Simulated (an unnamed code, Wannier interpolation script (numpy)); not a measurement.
**Strain and the Hall conductivities of CuAu**

How sensitive is the Hall response of CuAu to the lattice?

Main program and level: unnamed code; PBE, plane waves, spinors with spin–orbit coupling; Wannier interpolation.

## (1) The starting structure

The structure is trigonal, space group R-3m (No. 166). Conventional cell: a = 2.886 Å, b = 2.886 Å, c = 12.769 Å, α = 90.00°, β = 90.00°, γ = 120.00°. Nearest to Cu lie 6 Au at 2.70 Å and 6 Cu at 2.89 Å. Nearest to Au lie 6 Cu at 2.70 Å and 6 Au at 2.89 Å. Farther neighbours are not listed.

The cell is taken from the Materials Project. The cell comes from a database of computed structures and need not be a phase that has been made.

## (2) The state with spin–orbit coupling, the unnamed code

Without spin–orbit coupling the spin Hall conductivity of a non-magnetic crystal vanishes, so the run uses two-component states. It also sets the energy scale for the windows of the Wannier step. A path through the zone is solved too, as a test for the model.

input.yaml reads:

```yaml
crystal:
  lattice:
    - [1.4430568479, 0.8331492596, 4.2561707609]
    - [-1.4430568479, 0.8331492596, 4.2561707609]
    - [0.0, -1.6662985192, 4.2561707609]
  atoms:
    - { symbol: Cu, position: [0.5, 0.5, 0.5] }
    - { symbol: Au, position: [0.0, 0.0, 0.0] }
kpoints:
  mp_grid: { grid: [9, 9, 9] }
  band_path:
    path:
      - [0.0, 0.0, 0.0]
      - [0.5, 0.5, 0.5]
      - [0.8077877233, 0.1922122767, 0.5]
      - [0.5, -0.1922122767, 0.1922122767]
      - [0.5, 0.0, 0.0]
      - [0.0, 0.0, 0.0]
    npoints: 15
scf:
  occupations: { method: fermi_dirac, width: 0.05 }
  n_extra_bands: 16
  max_iter: 120
hamiltonian:
  xc: pbe
magnetization:
  noncollinear: true
  spin_orbit: true
output:
  write_bands: true
  eigenvalues: true
checkpoint:
  write: ck
```

Started as:

```sh
$ dft run input.yaml --threads 4 --pin off --max-ram 9216MiB --backend cpu --events-out ev --progress --plain --runs-dir out
```

Numbers of over 12 decimals in the logs are rounded to 6 here.

The program printed:

```text
[...]
k-point 0: bands = [... 34 lower, 16.1634, 16.1634, 16.3801, 16.3801, 17.6100, 17.6100, 22.3905, 22.3905, ... 12 higher]
  k-point 1: bands = [... 34 lower, 15.7362, 15.7362, 16.2101, 16.2101, 18.6662, 18.6662, 22.5679, 22.5679, ... 12 higher]
  k-point 2: bands = [... 34 lower, 15.8353, 15.8353, 16.0493, 16.0493, 20.1008, 20.1008, 23.3957, 23.3957, ... 12 higher]
  k-point 84: bands = [... 34 lower, 15.4466, 15.4466, 15.7896, 15.7896, 15.9875, 15.9875, 30.1636, 30.1636, ... 12 higher]
[key lines of the parts left out:]
SCF converged after 11 iterations
Magnetization: |M| = 0.0000 μB,  M = (+0.0000, +0.0000, +0.0000) μB
Free energy (F): -19812.332350 eV
Fermi energy:    17.870114 eV
```

It took 15 s on 4 threads of Intel Xeon Platinum 8488C (Sapphire Rapids), shared host; peak memory 0.73 GiB; 34 s of CPU time.

Numbers from this step:

```
Fermi energy : 17.87 eV
```

The run, held to time reversal, converged; its Fermi energy lies at 17.87 eV on this program's zero.

## (3) Wannier functions

The dense sums are done on a tight-binding model made from this coarse mesh. The frozen window covers the Fermi energy, where the model has to be best; the outer window reaches high to give the trial orbitals states to project on.

Trial orbitals: Cu 4s, Cu 4p, Cu 3d, Au 6s, Au 6p and Au 5d (36 spinor functions). The windows are counted from the Fermi energy of the run before: outer to 40.3 eV above it, frozen to 3.0 eV.

input.yaml, the sections that differ from step 2:

```yaml
kpoints:
  mp_grid: { grid: [9, 9, 9] }
checkpoint:
  read: ck
output:
  wannier:
    kmesh: [6, 6, 6]
    projections:
      - { species: Cu, l: s, shell: 4 }
      - { species: Cu, l: p, shell: 4 }
      - { species: Cu, l: d, shell: 3 }
      - { species: Au, l: s, shell: 6 }
      - { species: Au, l: p, shell: 6 }
      - { species: Au, l: d, shell: 5 }
    seedname: w
    disentanglement: { window: [8.19, 58.15], frozen_window: [8.19, 20.87] }
# crystal, scf, hamiltonian, magnetization: as in step 2
```

The program printed:

```text
[...]
Cu: the file doesn't list 4p, so it is added from the neutral free atom; the dataset's partial waves leave at most 7.2e-4 of an orbital's norm unspanned inside its sphere
Au: the file doesn't list 6p, so it is added from the neutral free atom; the dataset's partial waves leave at most 1.8e-2 of an orbital's norm unspanned inside its sphere
[...]
k-point 0: bands = [... 34 lower, 16.1633, 16.1633, 16.3800, 16.3800, 17.6100, 17.6100, 22.3904, 22.3904, ... 12 higher]
  k-point 1: bands = [... 34 lower, 15.7362, 15.7362, 16.2101, 16.2101, 18.6661, 18.6661, 22.5679, 22.5679, ... 12 higher]
  k-point 2: bands = [... 34 lower, 15.8353, 15.8353, 16.0493, 16.0493, 20.1008, 20.1008, 23.3957, 23.3957, ... 12 higher]
  k-point 84: bands = [... 34 lower, 15.4466, 15.4466, 15.7895, 15.7895, 15.9874, 15.9874, 30.1636, 30.1636, ... 12 higher]
[key lines of the parts left out:]
SCF converged after 3 iterations
Magnetization: |M| = 0.0000 μB,  M = (+0.0000, +0.0000, +0.0000) μB
Free energy (F): -19812.332350 eV
Fermi energy:    17.870087 eV
```

Wall time 30 s (4 threads); peak memory 1.6 GiB.

The run wrote the overlaps, projections and energies for the next step.

## (4) Berry-phase sums

Now the model is summed over the zone. Several meshes show the convergence; the finer ones use the symmetry of the state to skip equivalent points.

A script picks the subspace from the projections, lowers the spread by a short descent, and takes spin and orbital operators from the orthonormalised projections. Pairs of states closer than 0.02 eV are damped in the spin and orbital sums (the key broadening serves the optics alone). Meshes are rounded to multiples of the Wannier mesh, and the results are averaged over the point group, which imposes its zeros and equalities. The tops of the windows are set anew from the energies on the Wannier mesh. The key l_leaves_out drops the listed p shells from the orbital operator. 

berry.in reads:

```
seed = w
model = projections
fermi_energy = 17.87011
temperature = 100
threads = 4
electrons = 22
meshes = 18 18 18  36 36 36  54 54 54
reduce_mesh = true
outer_window = 8.19 56.03
frozen_window = 8.19 20.87
subspace_iterations = 15
spread_steps = 150
start = atomic
l_leaves_out = 2 5  # p shells of the metals
broadening = 0.05
bands_file = bands.tsv
path = 0 0 0  0.5 0.5 0.5  0.80778772 0.19221228 0.5  0.5 -0.19221228 0.19221228  0.5 0 -0  0 0 0
check_window = 1.5
```

Started as:

```sh
$ python berry.py berry.in
```

The program printed:

```text
Wannier interpolation of Berry-phase quantities

 bands 86, functions 36, k-points 216 (6 6 6), neighbours 8
 states in the outer window: 60 to 68; frozen: 22 to 26
 subspace: Omega_I = 24.3598 A^2 after 15 iterations; least singular value of the projections 7.34e-02; spread descent 68 steps; share on the trial orbitals 0.9925
 total spread 39.6963 A^2
   n      centre (A)                     spread (A^2)
   1    0.0000    0.0000    6.3843     1.4227
   2    0.0000    0.0000    6.3843     1.4227
   3    0.0000    0.0000    6.3843     1.7705
   4    0.0000    0.0000    6.3843     1.7705
   5    0.0000    0.0000    6.3843     1.6625
   6    0.0000    0.0000    6.3843     1.6625
[...]
sums are averaged over 24 operations of the point group (12 with time reversal)
 Fermi level of the model for 22 electrons at 100 K: 17.7256 eV (-145 meV from the typed one)

 bands on the path within 1.5 eV of the Fermi level: miss against the run's own, r.m.s. 21.6 meV, largest 58 meV (238 levels)
 model ready after 51 s

 anomalous Hall conductivity at the Fermi level (S/cm)
   mesh            T = 0: yz          zx          xy    |  T: yz          zx          xy       seconds   points summed
   18   18   18          0.0         0.0         0.0  |         0.0         0.0         0.0       6.4      5832
   36   36   36          0.0         0.0         0.0  |         0.0         0.0         0.0       7.8      6912
   54   54   54          0.0         0.0         0.0  |         0.0         0.0         0.0      18.9     18360
 mesh 18 18 18: spin Hall z:xy x:yz y:zx     278.6     275.4     268.0; orbital     334.9     159.4     288.1; Nernst   0.000   0.000   0.000
 mesh 36 36 36: spin Hall z:xy x:yz y:zx     275.8     290.6     284.5; orbital     324.6     150.3     280.4; Nernst   0.000   0.000   0.000
 mesh 54 54 54: spin Hall z:xy x:yz y:zx     276.2     293.6     287.4; orbital     325.7     150.4     282.5; Nernst   0.000   0.000   0.000
 largest part removed by the averaging on the shifted mesh 18 18 18 (noise of model and mesh): ahc 0, shc 10, ohc 11

 at the Fermi level, T = 100 K: states below 22.003, density of states 0.677 /eV a cell
[...]
plasma energies xx yy zz (eV):    8.077    8.077    7.971
[...]
spin Hall conductivity ((hbar/e) S/cm); rows current, columns field
   x         5.7        0.0        0.0
             0.0       -5.7      293.6
             0.0     -287.4        0.0
   y         0.0       -5.7     -293.6
            -5.7        0.0        0.0
           287.4        0.0        0.0
   z         0.0      276.2        0.0
          -276.2        0.0        0.0
             0.0        0.0        0.0
 orbital (atom-centred) Hall conductivity ((hbar/e) S/cm); rows current, columns field
   x         8.0        0.0        0.0
             0.0       -8.0      150.4
             0.0     -282.5        0.0
   y         0.0       -8.0     -150.4
            -8.0        0.0        0.0
           282.5        0.0        0.0
   z         0.0      325.7        0.0
          -325.7        0.0        0.0
             0.0        0.0        0.0
[...]
done after 84 s
```

Elapsed: 85 s, on 4 threads; peak memory 0.98 GiB.

Counting electrons on the dense mesh moves the Fermi energy by -145 meV from the typed one; the mesh and smearing of the self-consistent run and the miss of the model all enter. All sums of the script use the moved value.

The model follows the run's bands within 1.5 eV of the Fermi energy to 22 meV r.m.s. and 58 meV at worst, inside the 50 and 400 meV that were set as limits.

On the meshes from coarse to fine the spin Hall component z:xy at 100 K reads 279, 276 and 276 (hbar/e) S/cm. The last step changes it by under 1 %, so at the Fermi energy the sum has settled for this model.

T = 100 K, mesh [54, 54, 54]. The spin Hall conductivity by shift of the Fermi energy, zero at the neutral filling; values in (hbar/e) S/cm:

```
shift of the Fermi energy (eV)  z:xy  x:yz  y:zx
                         -1.50  1190  1643  1589
                         -1.40  1046  1121  1085
                         -1.30   963   862   797
                         -1.20   869   712   602
                         -1.10   677   612   580
                         -1.00   568   558   549
                         -0.90   506   519   514
                         -0.80   459   490   487
                         -0.65   401   453   451
                         -0.55   369   425   423
                         -0.45   341   408   407
                         -0.35   316   382   381
                         -0.25   297   363   361
                         -0.15   283   337   334
                         -0.05   277   308   302
                          0.00   276   294   287
                          0.05   277   280   273
                          0.15   291   243   233
                          0.25   304   214   202
                          0.35   317   195   180
                          0.45   344   166   148
                          0.55   361   148   126
                          0.65   394   135   111
                          0.80   445   115    86
                          0.90   509   107    73
                          1.00   583   116  80.3
                          1.10   609   127    89
                          1.20   788   144  99.1
                          1.30   768   174   133
                          1.40   623   191   161
                          1.50   534   196   170
```

## (5) SCF on spinors, the unnamed code

The cell is changed (axial strain -0.040, counted from the unstrained cell), and the chain is run anew.

The cell differs from the one that the last finished run ended in (a 4.571 → 4.426 Å, b 4.571 → 4.426 Å, c 4.571 → 4.426 Å, α 36.8 → 38.9°, β 36.8 → 38.9°, γ 36.8 → 38.9°).

input.yaml, the sections that differ from step 3:

```yaml
crystal:
  lattice:
    - [1.47281373, 0.8503294, 4.08592393]
    - [-1.47281373, 0.8503294, 4.08592393]
    - [0.0, -1.7006588, 4.08592393]
  atoms:
    - { symbol: Cu, position: [0.5, 0.5, 0.5] }
    - { symbol: Au, position: [0.0, 0.0, 0.0] }
kpoints:
  mp_grid: { grid: [8, 8, 8] }
  band_path:
    path:
      - [0.0, 0.0, 0.0]
      - [0.5, 0.5, 0.5]
      - [0.8044596245, 0.1955403755, 0.5]
      - [0.5000000006, -0.1955403764, 0.1955403759]
      - [0.5000000002, -6.0e-10, 4.0e-10]
      - [0.0, 0.0, 0.0]
    npoints: 15
output:
  write_bands: true
  eigenvalues: true
checkpoint:
  write: ck
# scf, hamiltonian, magnetization: as in step 3
```

Started as:

```sh
$ dft run input.yaml --threads 4 --pin off --max-ram 9216MiB --backend cpu --events-out ev --progress --plain --runs-dir out
```

The program printed:

```text
[...]
Crystal: 2 atoms, lattice volume = 30.703 Å³
Basis set: ecut = 420 eV, 583 PW (Γ), FFT grids on a1−a3, a2−a3, a3
Bands: 54, of which v1, the nominal top of the filled ones, is band 38 counted from 1 (37 counted from 0)
Symmetry: 12 space group operations + 12 with time reversal
[...]
k-points: 65 of 512
[...]
k-point 0: bands = [... 34 lower, 16.2436, 16.2436, 16.4518, 16.4518, 18.2095, 18.2095, 23.3626, 23.3626, ... 12 higher]
  k-point 1: bands = [... 34 lower, 15.7783, 15.7783, 16.2545, 16.2545, 19.3147, 19.3147, 23.5962, 23.5962, ... 12 higher]
  k-point 2: bands = [... 34 lower, 15.8757, 15.8757, 16.0219, 16.0219, 20.8144, 20.8144, 24.6711, 24.6711, ... 12 higher]
  k-point 64: bands = [... 34 lower, 15.3439, 15.3439, 15.5385, 15.5385, 15.6305, 15.6305, 31.2912, 31.2912, ... 12 higher]
[key lines of the parts left out:]
SCF converged after 11 iterations
Magnetization: |M| = 0.0000 μB,  M = (+0.0000, +0.0000, +0.0000) μB
Free energy (F): -19812.308992 eV
Fermi energy:    17.636012 eV
```

Run time: 6.7 s. Hardware: 4 threads; peak memory 0.7 GiB.

Numbers from this step:

| Item | Value |
| --- | --- |
| Fermi energy | 17.64 eV |

The run, held to time reversal, converged; its Fermi energy lies at 17.64 eV on this program's zero.

## (6) Overlaps and projections

The Wannier step is made anew for this run.

Trial orbitals: Cu 4s, Cu 4p, Cu 3d, Au 6s, Au 6p and Au 5d (36 spinor functions). The windows are counted from the Fermi energy of the run before: outer to 40.3 eV above it, frozen to 3.0 eV.

input.yaml, the sections that differ from step 5:

```yaml
kpoints:
  mp_grid: { grid: [8, 8, 8] }
checkpoint:
  read: ck
output:
  wannier:
    kmesh: [6, 6, 6]
    projections:
      - { species: Cu, l: s, shell: 4 }
      - { species: Cu, l: p, shell: 4 }
      - { species: Cu, l: d, shell: 3 }
      - { species: Au, l: s, shell: 6 }
      - { species: Au, l: p, shell: 6 }
      - { species: Au, l: d, shell: 5 }
    seedname: w
    disentanglement: { window: [8.22, 57.91], frozen_window: [8.22, 20.64] }
# crystal, scf, hamiltonian, magnetization: as in step 5
```

The program printed:

```text
[...]
Crystal: 2 atoms, lattice volume = 30.703 Å³
Basis set: ecut = 420 eV, 583 PW (Γ), FFT grids on a1−a3, a2−a3, a3
Bands: 54, of which v1, the nominal top of the filled ones, is band 38 counted from 1 (37 counted from 0)
Symmetry: 12 space group operations + 12 with time reversal
[...]
k-points: 65 of 512
[...]
k-point 0: bands = [... 34 lower, 16.2436, 16.2436, 16.4518, 16.4518, 18.2095, 18.2095, 23.3626, 23.3626, ... 12 higher]
  k-point 1: bands = [... 34 lower, 15.7783, 15.7783, 16.2545, 16.2545, 19.3147, 19.3147, 23.5962, 23.5962, ... 12 higher]
  k-point 2: bands = [... 34 lower, 15.8757, 15.8757, 16.0219, 16.0219, 20.8144, 20.8144, 24.6711, 24.6711, ... 12 higher]
  k-point 64: bands = [... 34 lower, 15.3439, 15.3439, 15.5385, 15.5385, 15.6305, 15.6305, 31.2912, 31.2912, ... 12 higher]
[key lines of the parts left out:]
SCF converged after 3 iterations
Magnetization: |M| = 0.0000 μB,  M = (+0.0000, +0.0000, +0.0000) μB
Free energy (F): -19812.308992 eV
Fermi energy:    17.636004 eV
```

The job ended after 29 s (4 threads; peak memory 1.6 GiB; 85 s of CPU time).

The run wrote the overlaps, projections and energies for the next step.

## (7) Interpolation on dense meshes

The script again builds its own model from the overlaps and sums it.

berry.in reads:

```
seed = w
model = projections
fermi_energy = 17.63601
temperature = 100
threads = 4
electrons = 22
meshes = 18 18 18  42 42 42  60 60 60
reduce_mesh = true
outer_window = 8.22 56.63
frozen_window = 8.22 20.64
subspace_iterations = 15
spread_steps = 150
start = atomic
l_leaves_out = 2 5  # p shells of the metals
broadening = 0.05
bands_file = bands.tsv
path = 0 0 0  0.5 0.5 0.5  0.80445962 0.19554038 0.5  0.5 -0.19554038 0.19554038  0.5 -6e-10 4e-10  0 0 0
check_window = 1.5
```

Started as:

```sh
$ python berry.py berry.in
```

The program printed:

```text
Wannier interpolation of Berry-phase quantities

 bands 86, functions 36, k-points 216 (6 6 6), neighbours 8
 states in the outer window: 60 to 68; frozen: 22 to 26
 subspace: Omega_I = 24.0710 A^2 after 15 iterations; least singular value of the projections 6.99e-02; spread descent 68 steps; share on the trial orbitals 0.9919
 total spread 39.2590 A^2
   n      centre (A)                     spread (A^2)
   1    0.0000    0.0000    6.1289     1.4152
   2    0.0000    0.0000    6.1289     1.4152
   3    0.0000    0.0000    6.1289     1.7477
   4    0.0000    0.0000    6.1289     1.7477
   5    0.0000    0.0000    6.1289     1.6544
   6    0.0000    0.0000    6.1289     1.6544
[...]
sums are averaged over 24 operations of the point group (12 with time reversal)
 Fermi level of the model for 22 electrons at 100 K: 17.6793 eV (+43 meV from the typed one)

 bands on the path within 1.5 eV of the Fermi level: miss against the run's own, r.m.s. 17.2 meV, largest 47 meV (284 levels)
 model ready after 52 s

 anomalous Hall conductivity at the Fermi level (S/cm)
   mesh            T = 0: yz          zx          xy    |  T: yz          zx          xy       seconds   points summed
   18   18   18          0.0         0.0         0.0  |         0.0         0.0         0.0       7.1      5832
   42   42   42          0.0         0.0         0.0  |         0.0         0.0         0.0      10.2      9504
   60   60   60          0.0         0.0         0.0  |         0.0         0.0         0.0      24.5     25056
 mesh 18 18 18: spin Hall z:xy x:yz y:zx     322.4     268.7     261.7; orbital     358.0     114.9     348.2; Nernst   0.000   0.000   0.000
 mesh 42 42 42: spin Hall z:xy x:yz y:zx     318.2     277.0     270.8; orbital     350.6     112.1     345.4; Nernst   0.000   0.000   0.000
 mesh 60 60 60: spin Hall z:xy x:yz y:zx     318.0     273.6     267.2; orbital     347.6     113.2     342.8; Nernst   0.000   0.000   0.000
 largest part removed by the averaging on the shifted mesh 18 18 18 (noise of model and mesh): ahc 0, shc 4, ohc 5

 at the Fermi level, T = 100 K: states below 21.997, density of states 0.560 /eV a cell
[...]
plasma energies xx yy zz (eV):    7.267    7.267    7.336
[...]
spin Hall conductivity ((hbar/e) S/cm); rows current, columns field
   x         3.3        0.0        0.0
             0.0       -3.3      273.6
             0.0     -267.2        0.0
   y         0.0       -3.3     -273.6
            -3.3        0.0        0.0
           267.2        0.0        0.0
   z         0.0      318.0        0.0
          -318.0        0.0        0.0
             0.0        0.0        0.0
 orbital (atom-centred) Hall conductivity ((hbar/e) S/cm); rows current, columns field
   x        13.9        0.0        0.0
             0.0      -13.9      113.2
             0.0     -342.8        0.0
   y         0.0      -13.9     -113.2
           -13.9        0.0        0.0
           342.8        0.0        0.0
   z         0.0      347.6        0.0
          -347.6        0.0        0.0
             0.0        0.0        0.0
[...]
done after 94 s
```

It took 94 s on 4 threads; peak memory 0.98 GiB; 3.9 min of CPU time.

Counting electrons on the dense mesh moves the Fermi energy by +43 meV from the typed one; the mesh and smearing of the self-consistent run and the miss of the model all enter. All sums of the script use the moved value.

The model follows the run's bands within 1.5 eV of the Fermi energy to 17 meV r.m.s. and 47 meV at worst, inside the 50 and 400 meV that were set as limits.

On the meshes from coarse to fine the spin Hall component z:xy at 100 K reads 322, 318 and 318 (hbar/e) S/cm. The last step changes it by under 1 %, so at the Fermi energy the sum has settled for this model.

(Part 1 of 2 ends here.)

[Logs and program files are shortened in this print: banners, set-up blocks, solver, clock and traceback lines can be left out without a mark of their own.]

[Logs are printed without paths, hosts, clocks, repeated set-up lines and the standing remarks that a program may print on its own settings, such as how far it seeks lower states.]

[Hosts, paths, dates, database ids (printed as entryN), source tags and the programs' standing remarks are cut or masked in the printed files.]

[Where a cell is said to come from a database of computed structures, the database is the Materials Project.]

[Lattice constants of own cells that a recipe calls measured were typed without a cited source.]
